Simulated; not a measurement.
# Bands by layer and vacuum level of trilayer T-GeI2, part 3 of 4

Wanted: the bands by layer, the work function or ionisation potential, and valence spectra of trilayer T-GeI2. Spin–orbit coupling is left out of the bands unless a step names it.

DFT, PBEsol, plane-wave PAW, default files, scalar-relativistic.

So far: Set-up; Relaxation; Bands by layer.

### Step 3. Bands by layer (continued)

Broadened DOS, unweighted empty DOS against E, zero at the valence-band maximum; read off at these points:

```
E (eV)  broadened DOS, unweighted empty DOS (states/eV/cell)
 -0.97                                                     0
 -0.77                                                     0
 -0.67                                                     0
 -0.47                                                     0
 -0.27                                                     0
 -0.07                                                     0
  0.03                                                     0
  0.23                                                     0
  0.43                                                     0
  0.63                                                     0
  0.73                                                     0
  0.93                                                2.7e-5
  1.13                                                6.9e-4
  1.23                                               0.00269
  1.43                                                0.0246
  1.63                                                 0.127
  1.83                                                 0.432
  1.93                                                 0.716
  2.13                                                  1.71
  2.33                                                  3.55
  2.53                                                  6.47
  2.63                                                  8.19
  2.83                                                  11.2
  3.03                                                  12.6
  3.13                                                  12.7
  3.23                                                  12.5
  3.33                                                  12.2
  3.53                                                  10.8
  3.73                                                  8.08
  3.83                                                  6.54
  4.03                                                  4.33
  4.23                                                  3.19
  4.43                                                  2.24
  4.53                                                  1.97
  4.73                                                  2.15
  4.93                                                  3.13
  5.13                                                  4.58
  5.23                                                  5.23
  5.43                                                  5.78
```

The spectra weight each projected shell by its atomic cross section (Dirac–Hartree–Slater) and angular factor, for linear light with the analyser at 30° from the polarisation. Broadening, on top of any smearing of the DOS itself: a Gaussian of 0.45 eV and a Lorentzian of 0.05 eV plus 0 times the binding energy (full widths), Fermi edge at 300 K. Each atom is damped by exp[−depth/(λ cos θ)], θ = 0° from the normal, λ from the universal curve. Curves are cut 10 eV under the photon energy, above any shell that the free atom's threshold puts out of reach, or at the lower edge of the window: 11.1 eV at 21.2 eV, 26.2 eV at 150 eV, 26.2 eV at 400 eV, 26.2 eV at 1486.7 eV and 26.2 eV at 5414.7 eV. Dipole terms alone, which is rough above 3 keV; no background, satellites or final-state effects.

Share of each shell in the spectrum's area (%), by photon energy:

```
shell  21.2 eV  150 eV  400 eV  1486.7 eV  5414.7 eV
 I 5s      0.0     2.8     3.6       13.6       33.7
 I 5p     94.1     2.2     5.6       26.1       43.9
Ge 4s      0.0     1.3     1.6        5.4       10.9
Ge 4p      5.9     0.4     0.9        2.3        1.8
Ge 3d      0.0    93.3    88.4       52.5        9.6
```

Regions along c: top from 21.7 to 28.3 Å, middle from 13.4 to 18.6 Å.

States with weight above 0.08 nearest the zero at K of the zone, within the window kept, -7.0 to 4.9 eV (levels that the program groups as degenerate share a row):

```
E (eV)  weight, total  weight, top  weight, middle
 -3.50           1.00         0.18            0.41
 -2.33           2.00         0.36            0.74
 -1.85           2.00         0.58            0.08
 -1.43           2.00         0.29            0.81
 -0.99           1.00         0.15            0.44
 -0.62           1.00         0.29            0.01
 -0.27           1.00         0.16            0.45
  2.90           2.00         0.41            0.76
  3.39           2.00         0.74            0.06
  3.57           1.00         0.17            0.41
```

States with weight above 0.08 nearest the zero at Γ of the zone, within the window kept, -7.0 to 4.9 eV (levels that the program groups as degenerate share a row):

```
E (eV)  weight, total  weight, top  weight, middle
 -1.55           1.00         0.29            0.24
 -1.45           2.00         0.11            1.24
 -1.39           2.00         0.39            0.22
 -1.31           2.00         0.48            0.58
 -1.18           2.00         0.49            0.90
 -1.09           2.00         0.58            0.09
 -1.05           1.00         0.29            0.24
 -1.04           2.00         0.29            0.77
 -0.41           1.00         0.26            0.16
  0.00           1.00         0.13            0.47
```

States with weight above 0.08 nearest the zero at M of the zone, within the window kept, -7.0 to 4.9 eV (levels that the program groups as degenerate share a row):

```
E (eV)  weight, total  weight, top  weight, middle
 -2.34           1.00         0.16            0.40
 -1.88           1.00         0.29            0.03
 -1.79           1.00         0.22            0.32
 -1.59           1.00         0.15            0.49
 -1.38           1.00         0.27            0.01
 -1.34           1.00         0.16            0.43
 -1.22           1.00         0.14            0.43
 -1.20           1.00         0.30            0.06
 -0.78           1.00         0.15            0.44
  2.42           1.00         0.19            0.42
```

The largest force component on a free atom is 0.073 eV/Å. The relaxation held a dispersion term that this run leaves out, so the two needn't agree; the term doesn't enter the levels.

### Step 4. Field of 0.05 V/Å

A field of 0.05 V/Å is put across the sheets, as a gate would, with the atoms held; the dipole correction keeps the images out.

Input file input.yaml:

```yaml
crystal:
  lattice:
    - [4.1300000002, 0.0, 0.0]
    - [-2.0650000001, 3.5766849178, 0.0]
    - [0.0, 0.0, 31.975]
  atoms:
    - { symbol: I, position: [0.3333333333, 0.6666666667, 0.76009024] }
    - { symbol: Ge, position: [0.0, 0.0, 0.7055302066] }
    - { symbol: I, position: [0.6666666667, 0.3333333333, 0.6509871462] }
    - { symbol: I, position: [0.3333333333, 0.6666666667, 0.5543682757] }
    - { symbol: Ge, position: [0.0, 0.0, 0.5] }
    - { symbol: I, position: [0.6666666667, 0.3333333333, 0.4456317243] }
    - { symbol: I, position: [0.3333333333, 0.6666666667, 0.3490128538] }
    - { symbol: Ge, position: [0.0, 0.0, 0.2944697934] }
    - { symbol: I, position: [0.6666666667, 0.3333333333, 0.23990976] }
kpoints:
  mp_grid: { grid: [6, 6, 1] }
  band_path:
    path:
      - [0.3333333333333, 0.3333333333333, 0.0]
      - [0.0, 0.0, 0.0]
      - [0.5, 0.0, 0.0]
      - [0.3333333333333, 0.3333333333333, 0.0]
    npoints: 16
scf:
  occupations: { method: fermi_dirac, width: 0.02 }
  n_extra_bands: 16
hamiltonian:
  xc: pbesol
  pseudopotentials: { kind: paw }
output:
  forces: true
  write_potential: true
  volumetric_format: []
  fatbands: true
efield:
  axis: 3
  dipole_correction: true
  amplitude: 0.05
```

The run is started by

```console
> dft run input.yaml --threads 4 --pin off --max-ram 11264MiB --backend cpu --events-out ev --progress --plain --runs-dir out
```

Numbers of over 12 decimals in the logs are rounded to 6 here.

The log of the run:

```text
[...]
Crystal: 9 atoms, lattice volume = 472.325 Å³
Basis set: ecut = 420 eV, 9107 PW (Γ), exchange–correlation on 60×60×432 points (8 copies of the dense FFT grid, shifted against one another)
Bands: 88, of which v1, the nominal top of the filled ones, is band 72 counted from 1 (71 counted from 0)
Symmetry: 6 space group operations
k-points: 7 of 36 (time reversal used)
[...]
SCF iter   1: F=—  HF=-57357.220322 eV  |F-HF|=—  |Δ(HF+E_count)|=         —  Δρ=9.01e-3  dr2=4.87e-1  ethr=3.53e-4  p=0.077 e·Å  D=2.95e-2 V/Å  ΔV_dip=-0.94 eV  dr2_dipole=5.64e-4  V_vac-E_F(+/−)=5.01/4.54 eV  ⟨swp⟩=3.0  Hψ=3450  notcnv=0
efield: sawtooth ramp at fractional position 0.9500 (placed from the atoms, in the widest stretch of the axis that holds none; the zero of the levels goes with the place), width 0.1000; the density the first Hamiltonian is built on has a dipole p = 0.077 e·Å; the dipole correction subtracts the counter field D = 2.95e-2 V/Å, which shifts the + side's vacuum level by -0.94 eV against the − side's; the planar-averaged density in the ramp window peaks in size at 8.2e-6 e/Å³
[...]
SCF iter   2: F=—  HF=-57357.128580 eV  |F-HF|=—  |Δ(HF+E_count)|=   9.17e-2  Δρ=4.70e-3  dr2=9.61e-2  ethr=3.38e-4  p=0.067 e·Å  D=2.56e-2 V/Å  ΔV_dip=-0.82 eV  dr2_dipole=4.35e-4  V_vac-E_F(+/−)=5.04/4.45 eV  ⟨swp⟩=4.0  Hψ=878  notcnv=0
[...]
SCF iter  10: F=-57357.119423 eV  HF=-57357.119423 eV  |F-HF|=7.20e-9  |Δ(HF+E_count)|=   3.72e-7  Δρ=1.92e-6  dr2=6.10e-8  ethr=6.94e-11  p=0.070 e·Å  D=2.67e-2 V/Å  ΔV_dip=-0.85 eV  dr2_dipole=5.67e-10  V_vac-E_F(+/−)=4.82/4.26 eV  ⟨swp⟩=18.4  Hψ=5103  notcnv=0
SCF 1 converged in 10 iterations: F = -57357.119423 eV  dr2 = 6.10e-8
[...]
efield: sawtooth ramp at fractional position 0.9500 (kept from the solve that this one continues, or follows in the run), width 0.1000; the density the first Hamiltonian is built on has a dipole p = 0.070 e·Å; the dipole correction subtracts the counter field D = 2.67e-2 V/Å, which shifts the + side's vacuum level by -0.85 eV against the − side's; the planar-averaged density in the ramp window peaks in size at 7.7e-6 e/Å³
[...]
SCF converged after 10 iterations
Free energy (F): -57357.119423 eV
[...]
Internal energy: -57357.119423 eV  (E = F + TS)
E sigma→0 (E₀):  -57357.119423 eV
Fermi energy:    3.140577 eV
Dipole field:    D = 0.026701 V/Å  (p = 0.069696 e·Å, saw-weighted, corrected)
Work function:   not extracted (applied field tilts the vacuum); planar V_es + V_field profile in the machine report
Levels:          The Fermi level and band energies are counted from a zero that moves with the ramp; work functions are not
[...]
--- Forces (eV/Å), atoms counted from 1 ---
  atom   1  I     -0.00000000     0.00000000     0.06541339
  atom   2  Ge    -0.00000000    -0.00000000     0.05142957
  atom   3  I      0.00000000    -0.00000000     0.02291744
  atom   4  I     -0.00000000     0.00000000    -0.01420270
  atom   5  Ge    -0.00000000     0.00000000     0.01261246
  atom   6  I      0.00000000    -0.00000000     0.00158999
  atom   7  I     -0.00000000     0.00000000    -0.03584561
  atom   8  Ge    -0.00000000     0.00000000    -0.02362468
  atom   9  I      0.00000000    -0.00000000    -0.08029186
  max |Σ_I F_I| component: 1.99e-6 eV/Å
--- Band table (eV; the first three rows and the last of 7) ---
  k-point 0: bands = [... 68 lower, 1.1720, 1.1720, 1.7844, 2.1930, 4.0462, 4.1721, 4.3056, 4.6099, ... 12 higher]
  k-point 1: bands = [... 68 lower, 1.2518, 1.8744, 2.0345, 2.1966, 4.3857, 4.5950, 4.8499, 4.9323, ... 12 higher]
  k-point 2: bands = [... 68 lower, 1.0846, 1.0853, 1.4003, 1.6414, 4.6610, 4.9008, 5.1731, 5.2673, ... 12 higher]
  k-point 6: bands = [... 68 lower, 0.7694, 1.2024, 1.5706, 1.9215, 5.0815, 5.0906, 5.5779, 5.5785, ... 12 higher]
```

Wall time 81 s (4 threads of Arm Neoverse V1, shared host); peak memory 1.8 GiB.

This step gave:

| Property | Result |
| --- | --- |
| free energy | -57357.1194 eV |
| Fermi energy | 3.141 eV |
| symmetry operations | 6 |
| gap on the k-mesh | 1.850 eV |
| gap on the path | 1.826 eV |
| least direct gap on the path | 1.853 eV |
| valence top on path | 0.0235 eV |
| dipole of the cell along the normal | 0.07 e*A |

Electronic bands along the path, in eV, zero at the valence-band maximum; v1 is the highest filled band, c1 the lowest empty one:

```
  point     v4     v3     v2     v1    c1    c2    c3    c4
      K  -1.43  -0.99  -0.63  -0.28  2.88  2.89  3.38  3.38
halfway  -1.13  -0.34  -0.27  -0.19  2.63  2.71  2.84  3.12
      Γ  -1.02  -1.02  -0.41   0.00  1.85  1.98  2.11  2.41
halfway  -1.01  -0.76  -0.46  -0.20  2.33  2.61  2.92  2.95
      M  -1.34  -1.22  -1.20  -0.78  2.41  2.69  2.88  3.01
halfway  -1.45  -0.73  -0.64  -0.60  2.94  2.96  2.99  3.20
      K  -1.43  -0.99  -0.63  -0.28  2.88  2.89  3.38  3.38
```

The two runs compared:

```
              quantity  this run  base run  difference
  gap on the path (eV)     1.826      1.84     -0.0140
gap on the k-mesh (eV)    1.8496    1.8641     -0.0145
```

On this path the gap is indirect, 1.83 eV, with the valence top between K and Γ and the conduction bottom at Γ. The least direct gap is 1.85 eV.

### Step 5. Field of 0.1 V/Å

A field of 0.1 V/Å is put across the sheets, as a gate would, with the atoms held; the dipole correction keeps the images out.

Changes to input.yaml since step 4:

```diff
@@ -38,2 +38,2 @@
   dipole_correction: true
-  amplitude: 0.05
+  amplitude: 0.1
```

The log of the run:

```text
[...]
Crystal: 9 atoms, lattice volume = 472.325 Å³
Basis set: ecut = 420 eV, 9107 PW (Γ), exchange–correlation on 60×60×432 points (8 copies of the dense FFT grid, shifted against one another)
Bands: 88, of which v1, the nominal top of the filled ones, is band 72 counted from 1 (71 counted from 0)
Symmetry: 6 space group operations
k-points: 7 of 36 (time reversal used)
[...]
SCF iter  10: F=-57357.124646 eV  HF=-57357.124646 eV  |F-HF|=2.76e-8  |Δ(HF+E_count)|=   3.53e-7  Δρ=1.80e-6  dr2=7.15e-8  ethr=6.94e-11  p=0.139 e·Å  D=5.34e-2 V/Å  ΔV_dip=-1.71 eV  dr2_dipole=1.80e-9  V_vac-E_F(+/−)=5.08/3.97 eV  ⟨swp⟩=18.9  Hψ=4946  notcnv=0
SCF 1 converged in 10 iterations: F = -57357.124646 eV  dr2 = 7.15e-8
[...]
SCF converged after 10 iterations
Free energy (F): -57357.124646 eV
[...]
Internal energy: -57357.124646 eV  (E = F + TS)
E sigma→0 (E₀):  -57357.124646 eV
Fermi energy:    3.136829 eV
Dipole field:    D = 0.053399 V/Å  (p = 0.139383 e·Å, saw-weighted, corrected)
Work function:   not extracted (applied field tilts the vacuum); planar V_es + V_field profile in the machine report
[...]
--- Forces (eV/Å), atoms counted from 1 ---
  atom   1  I     -0.00000000     0.00000000     0.05830420
  atom   2  Ge    -0.00000000    -0.00000000     0.06528311
  atom   3  I      0.00000000    -0.00000000     0.01622879
  atom   4  I     -0.00000000     0.00000000    -0.02029003
  atom   5  Ge    -0.00000000     0.00000000     0.02533239
  atom   6  I      0.00000000    -0.00000000    -0.00503390
  atom   7  I     -0.00000000     0.00000000    -0.04201107
  atom   8  Ge     0.00000000     0.00000000    -0.00981969
  atom   9  I      0.00000000    -0.00000000    -0.08799344
  max |Σ_I F_I| component: 3.69e-7 eV/Å
--- Band table (eV; the first three rows and the last of 7) ---
  k-point 0: bands = [... 68 lower, 1.2069, 1.2069, 1.7828, 2.1983, 4.0223, 4.1760, 4.3250, 4.5872, ... 12 higher]
  k-point 1: bands = [... 68 lower, 1.2781, 1.8572, 2.0340, 2.2141, 4.3698, 4.5996, 4.8596, 4.9119, ... 12 higher]
  k-point 2: bands = [... 68 lower, 1.0755, 1.1049, 1.4010, 1.6508, 4.6481, 4.9028, 5.1795, 5.2536, ... 12 higher]
  k-point 6: bands = [... 68 lower, 0.7808, 1.1943, 1.5694, 1.9302, 5.0703, 5.0883, 5.5786, 5.5797, ... 12 higher]
```

Wall time 81 s (4 threads); peak memory 1.8 GiB.

Numbers from this step:

```yaml
free_energy: -57357.1246 eV
fermi_energy: 3.137 eV
gap_on_the_k_mesh: 1.808 eV
gap_on_the_path: 1.793 eV
least_direct_gap_on_the_path: 1.824 eV
valence_top_on_path: 0.0152 eV
dipole_of_the_cell_along_the_normal: 0.139 e*A
```

The electronic bands at the labelled points (eV, zero at the valence-band maximum; v1 is the highest filled band, c1 the lowest empty one):

```
  point     v4     v3     v2     v1    c1    c2    c3    c4
      K  -1.43  -1.02  -0.65  -0.28  2.86  2.87  3.37  3.37
halfway  -1.13  -0.38  -0.29  -0.17  2.59  2.70  2.83  3.10
      Γ  -1.01  -1.01  -0.43  -0.02  1.81  1.96  2.11  2.37
halfway  -1.01  -0.78  -0.48  -0.21  2.30  2.59  2.91  2.92
      M  -1.36  -1.22  -1.22  -0.80  2.38  2.67  2.86  3.00
halfway  -1.45  -0.79  -0.66  -0.59  2.90  2.94  2.97  3.19
      K  -1.43  -1.02  -0.65  -0.28  2.86  2.87  3.37  3.37
```

Side by side:

```
              quantity  this run  base run  difference
  gap on the path (eV)    1.7931      1.84     -0.0469
gap on the k-mesh (eV)    1.8083    1.8641     -0.0558
```

The two runs differ clearly in the gap on the k-mesh: 1.81 eV against 1.86 eV.

### Step 6. Field of 0.2 V/Å

A field of 0.2 V/Å is put across the sheets, as a gate would, with the atoms held; the dipole correction keeps the images out.

Changes to input.yaml since step 5:

```diff
@@ -38,2 +38,2 @@
   dipole_correction: true
-  amplitude: 0.1
+  amplitude: 0.2
```

The log of the run:

```text
[...]
Crystal: 9 atoms, lattice volume = 472.325 Å³
Basis set: ecut = 420 eV, 9107 PW (Γ), exchange–correlation on 60×60×432 points (8 copies of the dense FFT grid, shifted against one another)
Bands: 88, of which v1, the nominal top of the filled ones, is band 72 counted from 1 (71 counted from 0)
Symmetry: 6 space group operations
k-points: 7 of 36 (time reversal used)
[...]
SCF iter  11: F=-57357.145542 eV  HF=-57357.145542 eV  |F-HF|=1.29e-9  |Δ(HF+E_count)|=   1.65e-8  Δρ=1.51e-6  dr2=2.86e-8  ethr=6.94e-11  p=0.279 e·Å  D=1.07e-1 V/Å  ΔV_dip=-3.41 eV  dr2_dipole=1.46e-9  V_vac-E_F(+/−)=5.61/3.40 eV  ⟨swp⟩=17.4  Hψ=4976  notcnv=0
SCF 1 converged in 11 iterations: F = -57357.145542 eV  dr2 = 2.86e-8
[...]
SCF converged after 11 iterations
Free energy (F): -57357.145542 eV
[...]
Internal energy: -57357.145542 eV  (E = F + TS)
E sigma→0 (E₀):  -57357.145542 eV
Fermi energy:    3.129941 eV
Dipole field:    D = 0.106713 V/Å  (p = 0.278546 e·Å, saw-weighted, corrected)
Work function:   not extracted (applied field tilts the vacuum); planar V_es + V_field profile in the machine report
[...]
--- Forces (eV/Å), atoms counted from 1 ---
  atom   1  I     -0.00000000     0.00000000     0.04479907
  atom   2  Ge    -0.00000000    -0.00000000     0.09282276
  atom   3  I      0.00000000    -0.00000000     0.00242078
  atom   4  I     -0.00000000     0.00000000    -0.03202933
  atom   5  Ge    -0.00000000     0.00000000     0.05093048
  atom   6  I      0.00000000    -0.00000000    -0.01885936
  atom   7  I     -0.00000000     0.00000000    -0.05367543
  atom   8  Ge    -0.00000000     0.00000000     0.01746520
  atom   9  I      0.00000000    -0.00000000    -0.10386856
  max |Σ_I F_I| component: 5.60e-6 eV/Å
--- Band table (eV; the first three rows and the last of 7) ---
  k-point 0: bands = [... 68 lower, 1.2888, 1.2888, 1.7767, 2.2186, 3.9529, 4.1811, 4.3870, 4.5179, ... 12 higher]
  k-point 1: bands = [... 68 lower, 1.3495, 1.8006, 2.0329, 2.2709, 4.3162, 4.6106, 4.8470, 4.8955, ... 12 higher]
  k-point 2: bands = [... 68 lower, 1.0424, 1.1653, 1.4038, 1.6858, 4.6024, 4.9077, 5.1969, 5.2051, ... 12 higher]
  k-point 6: bands = [... 68 lower, 0.8159, 1.1634, 1.5654, 1.9628, 5.0358, 5.0700, 5.5818, 5.5831, ... 12 higher]
```

Wall time 83 s (4 threads); peak memory 1.8 GiB.

This step gave:

```yaml
free_energy: -57357.1455 eV
fermi_energy: 3.130 eV
gap_on_the_k_mesh: 1.682 eV
gap_on_the_path: 1.677 eV
least_direct_gap_on_the_path: 1.734 eV
valence_top_on_path: 0.0051 eV
dipole_of_the_cell_along_the_normal: 0.279 e*A
```

The electronic bands at the labelled points (eV, zero at the valence-band maximum; v1 is the highest filled band, c1 the lowest empty one):

```
  point     v4     v3     v2     v1    c1    c2    c3    c4
      K  -1.46  -1.11  -0.70  -0.31  2.77  2.80  3.31  3.31
halfway  -1.15  -0.52  -0.35  -0.15  2.46  2.64  2.81  3.03
      Γ  -0.98  -0.98  -0.49  -0.05  1.68  1.91  2.12  2.25
halfway  -1.00  -0.88  -0.54  -0.22  2.20  2.55  2.80  2.89
      M  -1.43  -1.26  -1.22  -0.83  2.28  2.62  2.79  2.97
halfway  -1.48  -0.92  -0.71  -0.56  2.79  2.85  2.90  3.15
      K  -1.46  -1.11  -0.70  -0.31  2.77  2.80  3.31  3.31
```

The two runs compared:

```
              quantity  this run  base run  difference
  gap on the path (eV)     1.677      1.84      -0.163
gap on the k-mesh (eV)    1.6821    1.8641      -0.182
```

The two runs differ clearly in the gap on the k-mesh: 1.68 eV against 1.86 eV.

[end of part 3 of 4]

[Logs are printed without paths, hosts, clocks, repeated set-up lines and the standing remarks that a program may print on its own settings, such as how far it seeks lower states.]

[Hosts, paths, dates, database ids (printed as entryN), source tags and the programs' standing remarks are cut or masked in the printed files.]

[Maps of the electrostatic potential energy from the program leave out the sawtooth potential of an applied field or a dipole correction, so their vacuum need not be flat; work functions include it.]
